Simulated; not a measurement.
# Cost against accuracy in the optics of AsN (model structure)

Settings are changed, step by step, from a base run on AsN (model structure). The cell was made here by substitution or stacking, whether or not such a phase is known.

Main program and level: unnamed code; DFT, PBE, plane-wave PAW, default files, scalar-relativistic, independent-particle optical response without local fields.

Report form: the programs' logs are mostly left out.

In doubt: masses and optical values from hybrid runs of this build are listed as unsure, which bears on optical spectra.

## (1) Starting point

The cell holds 2 atoms: 1 As and 1 N. Cell: a = 3.157 Å, b = 3.157 Å, c = 25.879 Å, α = 90.0°, β = 90.0°, γ = 60.0°. All P replaced by N in a single layer of AsP. Vacuum lies along c. The height across the vacuum is the one that the program set for its solve, not the one typed.

## (2) Relaxation

Spectra hang on bond lengths, so the cell is first brought to its minimum.

This step: DFT, PBE, plane-wave PAW, default files, scalar-relativistic, relaxation.

input.yaml

```yaml
crystal:
  lattice:
    - [3.15693449, 0.0, 0.0]
    - [1.57846725, 2.73398547, 0.0]
    - [0.0, 0.0, 17.21363121]
  atoms:
    - { symbol: As, position: [0.66666667, 0.66666667, 0.53019821] }
    - { symbol: "N", position: [0.0, 0.0, 0.46980179] }
  periodic: [true, true, false]
kpoints:
  mp_grid: { grid: [10, 10, 1] }
scf:
  occupations: { method: fermi_dirac, width: 0.05 }
hamiltonian:
  xc: pbe
  pseudopotentials: { kind: paw }
output:
  forces: true
  stress: true
relax:
  f_tol: 0.02
  max_steps: 50
  cell: {}
```

The run is started by

```console
> dft run input.yaml --threads 4 --pin off --max-ram 8192MiB --backend cpu --events-out ev --progress --plain --runs-dir out
```

Wall time 12 s (4 threads of Intel Xeon Platinum 8488C (Sapphire Rapids), shared host); peak memory 0.61 GiB; 24 s of CPU time.

With the open boundary the program solves in a cell lengthened to 25.9 Å along the normal; volumes below are of that cell.

Step by step:

| step | energy less that of the first step (eV) | largest force component (eV/Å) | volume (Å³) |
| --- | --- | --- | --- |
| 1 | 0.0000 | 1.7129 | 223.36 |
| 2 | -0.2580 | 0.6941 | 210.35 |
| 3 | -0.3177 | 0.1820 | 190.44 |
| 4 | -0.3360 | 0.0009 | 198.63 |
| 5 | -0.3369 | 0.0010 | 197.53 |
| 6* | -0.3332 | 0.0009 | 197.53 |
| 7 | -0.3334 | 0.0001 | 197.14 |
| 8* | -0.3333 | 0.0002 | 197.14 |

Relaxation steps marked * repeat the geometry before them on a plane-wave basis chosen anew for their cell, so energy and pressure can jump there.

Forces are held to the 6 operations that the run works with; a distortion that breaks them can't arise in this run.

| cell as run | before | after | change |
| --- | --- | --- | --- |
| a (Å) | 3.157 | 2.966 | -6.1 % |
| b (Å) | 3.157 | 2.966 | -6.1 % |

The atoms that moved most (Å, along periodic axes as changes of fractional coordinates times the final cell, across vacuum about the mean position):

| atom | dx | dy | dz | length |
| --- | --- | --- | --- | --- |
| As1 | 0.000 | 0.000 | -0.045 | 0.045 |
| N2 | 0.000 | 0.000 | 0.045 | 0.045 |

Final coordinates:

```
As N
1.0
     2.96583    0.00000    0.00000
     1.48292    2.56849    0.00000
     0.00000    0.00000   25.87928
As N
1 1
Cartesian
  2.9658 1.7123 9.0820
  0.0000 0.0000 8.1317
```

The relaxation ends with a largest force component of 1.5e-4 eV/Å.

## (3) Spectrum

The spectrum is a sum over vertical transitions between filled and empty bands at the fixed density, so many empty bands are needed.

This step: DFT, PBE, plane-wave PAW, default files, scalar-relativistic, independent-particle optical response without local fields.

input.yaml

```yaml
crystal:
  lattice:
    - [2.9658337853, -2.7e-09, 0.0]
    - [1.482916895, 2.5684874001, 0.0]
    - [0.0, 0.0, 25.8792834006]
  atoms:
    - { symbol: As, position: [0.6666666667, 0.6666666667, 0.3509363105] }
    - { symbol: "N", position: [0.0, 0.0, 0.3142146886] }
  periodic: [true, true, false]
kpoints:
  mp_grid: { grid: [10, 10, 1] }
scf:
  occupations: { method: fixed }
hamiltonian:
  xc: pbe
  pseudopotentials: { kind: paw }
output:
  optics:
    e_range: [0, 15]
    de: 0.05
    sigma: 0.05
    nscf_kmesh: { grid: [18, 18, 1] }
    bands: { spectra_wanted_up_to: 15 }
```

Wall time 13 s (4 threads); peak memory 1 GiB; 49 s of CPU time.

This step gave:

- static polarisability along x: 2.736 Å
- onset (0.5 % absorbance, or the direct gap if higher): 2.595 eV
- strongest absorbance peak: 5.367 eV
- peak absorbance: 28.67 %
- least direct gap on the mesh: 2.595 eV
- bands summed: 39
- spectra valid up to: 19.84 eV
- program's estimate of the k-sum error in Im epsilon: 0.07 %
- electrons in the f-sum: 8.313

The absorbance of the free sheet, E ∥ x or y has structure finer than the step of the table below, so its rows give means over 0.5 eV, whole bins alone (the curve runs from 0 to 15 eV). Peaks (eV: height): 4.00: 13.4, 5.35: 27.9, 5.85: 24.7, 7.30: 13.6, 9.05: 14.4.

The absorbance of the free sheet, E ∥ x or y by photon energy; means over each step:

| photon energy (eV) | absorbance of the free sheet, E ∥ x or y (%) |
| --- | --- |
| 2.0 | 0 |
| 2.5 | 1.34 |
| 3.0 | 4.33 |
| 3.5 | 6.54 |
| 4.0 | 8.47 |
| 4.5 | 2.46 |
| 5.0 | 3.55 |
| 5.5 | 20.7 |
| 6.0 | 20.2 |
| 6.5 | 14.5 |
| 7.0 | 10.9 |
| 7.5 | 9.18 |
| 8.0 | 7.33 |
| 8.5 | 6.54 |
| 9.0 | 8.58 |
| 9.5 | 5.58 |
| 10.0 | 4.76 |
| 10.5 | 4.67 |
| 11.0 | 4.49 |
| 11.5 | 3.66 |
| 12.0 | 3.99 |
| 12.5 | 3.06 |
| 13.0 | 2.49 |
| 13.5 | 2.45 |
| 14.0 | 3.05 |
| 14.5 | 3.39 |

## (4) Coarser mesh, 9×9×1

A change of the response mesh tests the sum over the zone.

input.yaml, as its differences from that of step 3:

```diff
@@ -21,3 +21,3 @@
     sigma: 0.05
-    nscf_kmesh: { grid: [18, 18, 1] }
+    nscf_kmesh: { grid: [9, 9, 1] }
     bands: { spectra_wanted_up_to: 15 }
```

Wall time 6.2 s (4 threads); peak memory 0.88 GiB; 23 s of CPU time.

Numbers from this step:

| Item | Value |
| --- | --- |
| static polarisability along x | 2.735 Å |
| strongest absorbance peak | 5.368 eV |
| peak absorbance | 28.66 % |
| spectra valid up to | 19.85 eV |
| program's estimate of the k-sum error in Im epsilon | 0.22 % |
| electrons in the f-sum | 8.314 |

The absorbance of the free sheet has structure finer than the step of the table below, so its rows give means over 0.5 eV, whole bins alone (the curve runs from 0 to 15 eV). Peaks (eV: height): base run 4.00: 13.4, 5.35: 27.9, 5.85: 24.7, 7.30: 13.6, 9.05: 14.4; coarser mesh, 9×9×1 4.00: 13.4, 5.35: 27.9, 5.85: 24.7, 7.30: 13.6, 9.05: 14.4.

The runs together. Absorbance of the free sheet against photon energy; means over each step:

| photon energy (eV) | base run (%) | coarser mesh, 9×9×1 (%) |
| --- | --- | --- |
| 2.0 | 0 | 0 |
| 2.5 | 1.34 | 1.34 |
| 3.0 | 4.33 | 4.33 |
| 3.5 | 6.54 | 6.53 |
| 4.0 | 8.47 | 8.47 |
| 4.5 | 2.46 | 2.46 |
| 5.0 | 3.55 | 3.55 |
| 5.5 | 20.7 | 20.7 |
| 6.0 | 20.2 | 20.2 |
| 6.5 | 14.5 | 14.5 |
| 7.0 | 10.9 | 10.9 |
| 7.5 | 9.18 | 9.18 |
| 8.0 | 7.33 | 7.33 |
| 8.5 | 6.54 | 6.54 |
| 9.0 | 8.58 | 8.58 |
| 9.5 | 5.58 | 5.58 |
| 10.0 | 4.76 | 4.76 |
| 10.5 | 4.67 | 4.67 |
| 11.0 | 4.49 | 4.50 |
| 11.5 | 3.66 | 3.66 |
| 12.0 | 3.99 | 3.99 |
| 12.5 | 3.06 | 3.06 |
| 13.0 | 2.49 | 2.49 |
| 13.5 | 2.45 | 2.45 |
| 14.0 | 3.05 | 3.05 |
| 14.5 | 3.39 | 3.39 |

The static polarisability hardly moves (2.736 to 2.735 Å), the least direct gap stays at 2.59 eV, the onset stays at 2.59 eV and the strongest peak stays at 5.37 eV, in 48 % of the base run's time.

## (5) A changed input

In this try the input is made faulty on purpose, to show what that does.

input.yaml, as its differences from that of step 4:

```diff
@@ -13,2 +13,3 @@
   occupations: { method: fixed }
+  max_iter: 60
 hamiltonian:
@@ -21,3 +22,4 @@
     sigma: 0.05
-    nscf_kmesh: { grid: [9, 9, 1] }
+    nscf_kmesh: { grid: [18, 18, 1] }
     bands: { spectra_wanted_up_to: 15 }
+    scheme: voigt
```

Run time: 0.02 s. Hardware: 4 threads; peak memory 0.037 GiB.

The run ended with an error.

The program's message: “Error: YAML parse error: error: line 25 column 5: unknown variant `voigt`, expected one of fermi_dirac, gaussian, methfessel_paxton”

The change that led to it: output.optics.scheme = "voigt".

The base run's input doesn't have this fault.

## (6) Functional LDA

Another local or semilocal functional on the same cell shows how much of the result is the choice of functional.

This step: DFT, LDA, plane-wave PAW, default files, scalar-relativistic, independent-particle optical response without local fields.

input.yaml, as its differences from that of step 5:

```diff
@@ -13,5 +13,4 @@
   occupations: { method: fixed }
-  max_iter: 60
 hamiltonian:
-  xc: pbe
+  xc: lda
   pseudopotentials: { kind: paw }
@@ -24,2 +23 @@
     bands: { spectra_wanted_up_to: 15 }
-    scheme: voigt
```

It took 13 s on 4 threads; peak memory 1 GiB; 49 s of CPU time.

Read-outs, printed or worked out from the files:

* static polarisability along x: 2.835 Å
* onset (0.5 % absorbance, or the direct gap if higher): 2.486 eV
* strongest absorbance peak: 5.311 eV
* peak absorbance: 29.60 %
* least direct gap on the mesh: 2.486 eV
* spectra valid up to: 20.08 eV
* program's estimate of the k-sum error in Im epsilon: 0.07 %
* electrons in the f-sum: 8.337

The absorbance of the free sheet has structure finer than the step of the table below, so its rows give means over 0.5 eV, whole bins alone (the curve runs from 0 to 15 eV). Peaks (eV: height): base run 4.00: 13.4, 5.35: 27.9, 5.85: 24.7, 7.30: 13.6, 9.05: 14.4; functional LDA 4.00: 12.6, 5.30: 29.3, 5.75: 25.1, 7.25: 13.0, 8.95: 14.8.

The runs together. Table of absorbance of the free sheet by photon energy; means over each step:

| photon energy (eV) | base run (%) | functional LDA (%) |
| --- | --- | --- |
| 2.0 | 0 | 0 |
| 2.5 | 1.34 | 2.22 |
| 3.0 | 4.33 | 4.35 |
| 3.5 | 6.54 | 7.23 |
| 4.0 | 8.47 | 7.31 |
| 4.5 | 2.46 | 2.46 |
| 5.0 | 3.55 | 5.10 |
| 5.5 | 20.7 | 22.8 |
| 6.0 | 20.2 | 19.1 |
| 6.5 | 14.5 | 13.9 |
| 7.0 | 10.9 | 10.4 |
| 7.5 | 9.18 | 8.51 |
| 8.0 | 7.33 | 7.51 |
| 8.5 | 6.54 | 6.27 |
| 9.0 | 8.58 | 8.66 |
| 9.5 | 5.58 | 5.37 |
| 10.0 | 4.76 | 4.65 |
| 10.5 | 4.67 | 4.47 |
| 11.0 | 4.49 | 4.58 |
| 11.5 | 3.66 | 3.47 |
| 12.0 | 3.99 | 3.58 |
| 12.5 | 3.06 | 3.15 |
| 13.0 | 2.49 | 2.47 |
| 13.5 | 2.45 | 2.42 |
| 14.0 | 3.05 | 3.15 |
| 14.5 | 3.39 | 3.50 |

The static polarisability goes from 2.74 to 2.84 Å, the least direct gap goes from 2.59 to 2.49 eV, the onset goes from 2.59 to 2.49 eV and the strongest peak goes from 5.37 to 5.31 eV, at about the same cost.

## (7) Biaxial strain, x -2.0 %, y -2.0 %

Deforming the cell changes overlaps and with them gaps and oscillator strengths.

This step: DFT, PBE, plane-wave PAW, default files, scalar-relativistic, independent-particle optical response without local fields.

input.yaml, the sections that differ from step 6:

```yaml
crystal:
  lattice:
    - [2.9065171096, -2.7e-09, 0.0]
    - [1.4532585571, 2.5171176521, 0.0]
    - [0.0, 0.0, 25.8792834006]
  atoms:
    - { symbol: As, position: [0.6666666667, 0.6666666667, 0.3509363105] }
    - { symbol: "N", position: [0.0, 0.0, 0.3142146886] }
  periodic: [true, true, false]
hamiltonian:
  xc: pbe
  pseudopotentials: { kind: paw }
# kpoints, scf, output: as in step 6
```

It took 12 s on 4 threads; peak memory 1 GiB; 46 s of CPU time.

Numbers from this step:

* static polarisability along x: 2.708 Å
* onset (0.5 % absorbance, or the direct gap if higher): 2.742 eV
* strongest absorbance peak: 5.508 eV
* peak absorbance: 26.62 %
* least direct gap on the mesh: 2.742 eV
* bands summed: 38
* spectra valid up to: 19.79 eV
* electrons in the f-sum: 8.353

The atoms keep their fractional positions in the strained cell; they aren't relaxed.

The absorbance of the free sheet has structure finer than the step of the table below, so its rows give means over 0.5 eV, whole bins alone (the curve runs from 0 to 15 eV). Peaks (eV: height): base run 4.00: 13.4, 5.35: 27.9, 5.85: 24.7, 7.30: 13.6, 9.05: 14.4; biaxial strain, x -2.0 %, y -2.0 % 3.95: 19.0, 5.50: 26.5, 6.25: 22.9, 7.50: 13.2, 9.35: 14.1.

The runs together. Table of absorbance of the free sheet by photon energy; means over each step:

| photon energy (eV) | base run (%) | biaxial strain, x -2.0 %, y -2.0 % (%) |
| --- | --- | --- |
| 2.0 | 0 | 0 |
| 2.5 | 1.34 | 0.308 |
| 3.0 | 4.33 | 4.64 |
| 3.5 | 6.54 | 6.52 |
| 4.0 | 8.47 | 10.2 |
| 4.5 | 2.46 | 1.43 |
| 5.0 | 3.55 | 2.73 |
| 5.5 | 20.7 | 15.1 |
| 6.0 | 20.2 | 20.0 |
| 6.5 | 14.5 | 17.9 |
| 7.0 | 10.9 | 11.2 |
| 7.5 | 9.18 | 10.6 |
| 8.0 | 7.33 | 7.05 |
| 8.5 | 6.54 | 8.00 |
| 9.0 | 8.58 | 7.45 |
| 9.5 | 5.58 | 9.04 |
| 10.0 | 4.76 | 5.55 |
| 10.5 | 4.67 | 5.11 |
| 11.0 | 4.49 | 5.02 |
| 11.5 | 3.66 | 4.46 |
| 12.0 | 3.99 | 4.37 |
| 12.5 | 3.06 | 3.53 |
| 13.0 | 2.49 | 3.16 |
| 13.5 | 2.45 | 2.25 |
| 14.0 | 3.05 | 2.76 |
| 14.5 | 3.39 | 3.23 |

The static polarisability goes from 2.74 to 2.71 Å, the least direct gap goes from 2.59 to 2.74 eV, the onset goes from 2.59 to 2.74 eV and the strongest peak goes from 5.37 to 5.51 eV, at about the same cost.

## (8) Hybrid HSE06

A hybrid functional mixes in exact exchange, which opens the gap towards quasiparticle values at a higher cost.

This step: DFT, HSE06, plane-wave PAW, default files, scalar-relativistic, independent-particle optical response without local fields.

input.yaml

```yaml
crystal:
  lattice:
    - [2.9658337853, -2.7e-09, 0.0]
    - [1.482916895, 2.5684874001, 0.0]
    - [0.0, 0.0, 25.8792834006]
  atoms:
    - { symbol: As, position: [0.6666666667, 0.6666666667, 0.3509363105] }
    - { symbol: "N", position: [0.0, 0.0, 0.3142146886] }
  periodic: [true, true, false]
kpoints:
  mp_grid: { grid: [6, 6, 1] }
scf:
  occupations: { method: fixed }
  n_extra_bands: 14
hamiltonian:
  xc: hse06
  pseudopotentials: { kind: paw }
output:
  optics:
    e_range: [0, 15]
    de: 0.05
    sigma: 0.15
    nscf_kmesh: { grid: [9, 9, 1] }
    bands: scf
```

Run time: 4.1 min. Hardware: 4 threads; peak memory 2.1 GiB.

This step gave:

| Property | Result |
| --- | --- |
| static polarisability along x | 1.975 Å |
| least direct gap on the mesh | 3.659 eV |
| bands summed | 24 |
| spectra valid up to | 11.25 eV |
| electrons in the f-sum | 8.373 |

The sum runs over mesh points 0.27 Å⁻¹ apart with no interpolation, so peaks are partly noise of the mesh and static values carry its error.

The runs together. The absorbance of the free sheet by photon energy; read off at these points:

| photon energy (eV) | base run (%) | hybrid HSE06 (%) |
| --- | --- | --- |
| 2.00 | 0 | 0 |
| 2.50 | 0.0198 | 0 |
| 3.00 | 4.26 | 0 |
| 3.50 | 5.67 | 1.37 |
| 4.00 | 13.4 | 1.30 |
| 4.50 | 2.45 | 6.93 |
| 5.00 | 2.81 | 14.3 |
| 5.35 | 27.9 | 5.16 |
| 5.50 | 20.1 | 1.98 |
| 5.85 | 24.7 | 0.00221 |
| 6.00 | 19.0 | 0.0526 |
| 6.50 | 15.1 | 31.1 |
| 7.00 | 11.0 | 21.8 |
| 7.10 | 9.45 | 24.6 |
| 7.30 | 13.6 | 13.0 |
| 7.50 | 7.38 | 9.28 |
| 8.00 | 7.79 | 18.1 |
| 8.50 | 5.96 | 14.1 |
| 9.00 | 10.8 | 7.17 |
| 9.50 | 5.55 | 7.58 |
| 10.00 | 4.47 | 8.21 |
| 10.50 | 4.63 | 11.9 |
| 11.00 | 4.68 | 6.47 |
| 11.50 | 3.61 | - |
| 12.00 | 4.75 | - |
| 12.50 | 3.22 | - |
| 13.00 | 2.91 | - |
| 13.50 | 2.39 | - |
| 14.00 | 2.78 | - |
| 14.50 | 3.25 | - |
| 15.00 | 2.84 | - |

The static polarisability goes from 2.74 to 1.98 Å and the least direct gap goes from 2.59 to 3.66 eV, at 19 times the base run's time. The lines are 0.15 eV wide here and 0.05 eV there, which moves peaks by itself. Part of this change is the error of a sum at mesh points without interpolation, not the method.

## (9) Runs side by side

Missteps, static runs and runs along another axis are left out of this table.

Times are for 4 threads of Intel Xeon Platinum 8488C (Sapphire Rapids), shared host. The series side by side:

| no. | run | static polarisability along x (Å) | least direct gap on the mesh (eV) | time | memory (GiB) |
| --- | --- | --- | --- | --- | --- |
| 1 | spectrum | 2.736 | 2.595 | 13 s | 1.0 |
| 2 | coarser mesh, 9×9×1 | 2.735 | 2.595 | 6.2 s | 0.88 |
| 3 | functional LDA | 2.835 | 2.486 | 13 s | 1.0 |
| 4 | biaxial strain, x -2.0 %, y -2.0 % | 2.708 | 2.742 | 12 s | 1.0 |
| 5 | hybrid HSE06 (k not converged) | 1.975 | 3.659 | 4.1 min | 2.1 |

## (10) Summary of results

```json
{"static polarisability along x": "2.74 Å", "onset (0.5 % absorbance, or the direct gap if higher)": "2.59 eV", "strongest absorbance peak": "5.37 eV", "peak absorbance": "28.7 %"}
```

What this shows: The static polarisability, missteps apart, moves most in “hybrid HSE06” (-28 %, partly through the sum over k), “functional LDA” (+4 %) and “biaxial strain, x -2.0 %, y -2.0 %” (-1 %). It changes by under 1 % in “coarser mesh, 9×9×1”. Lines 0.05 eV wide carry a tail of absorption under the direct gap, past the threshold already at 2.55 eV. Across the runs of step 9 the static polarisability along x runs from 1.98 Å (hybrid HSE06 (k not converged)) to 2.84 Å (functional LDA), while the wall time spans a factor of 40. Excitons and phonon-assisted transitions are missing, and so are local fields; PBE gaps are as a rule too small, which pulls the onset down and the polarisability up. In the base run ε includes the program's bounded estimate of what the bands above those summed add. In the base run the cell is 25.9 Å high, and the in-plane polarisability is (ε − 1) times that height over 4π; a run in another cell uses its own height.

[Logs are printed without paths, hosts, clocks, repeated set-up lines and the standing remarks that a program may print on its own settings, such as how far it seeks lower states.]

[Hosts, paths, dates, database ids (printed as entryN), source tags and the programs' standing remarks are cut or masked in the printed files.]
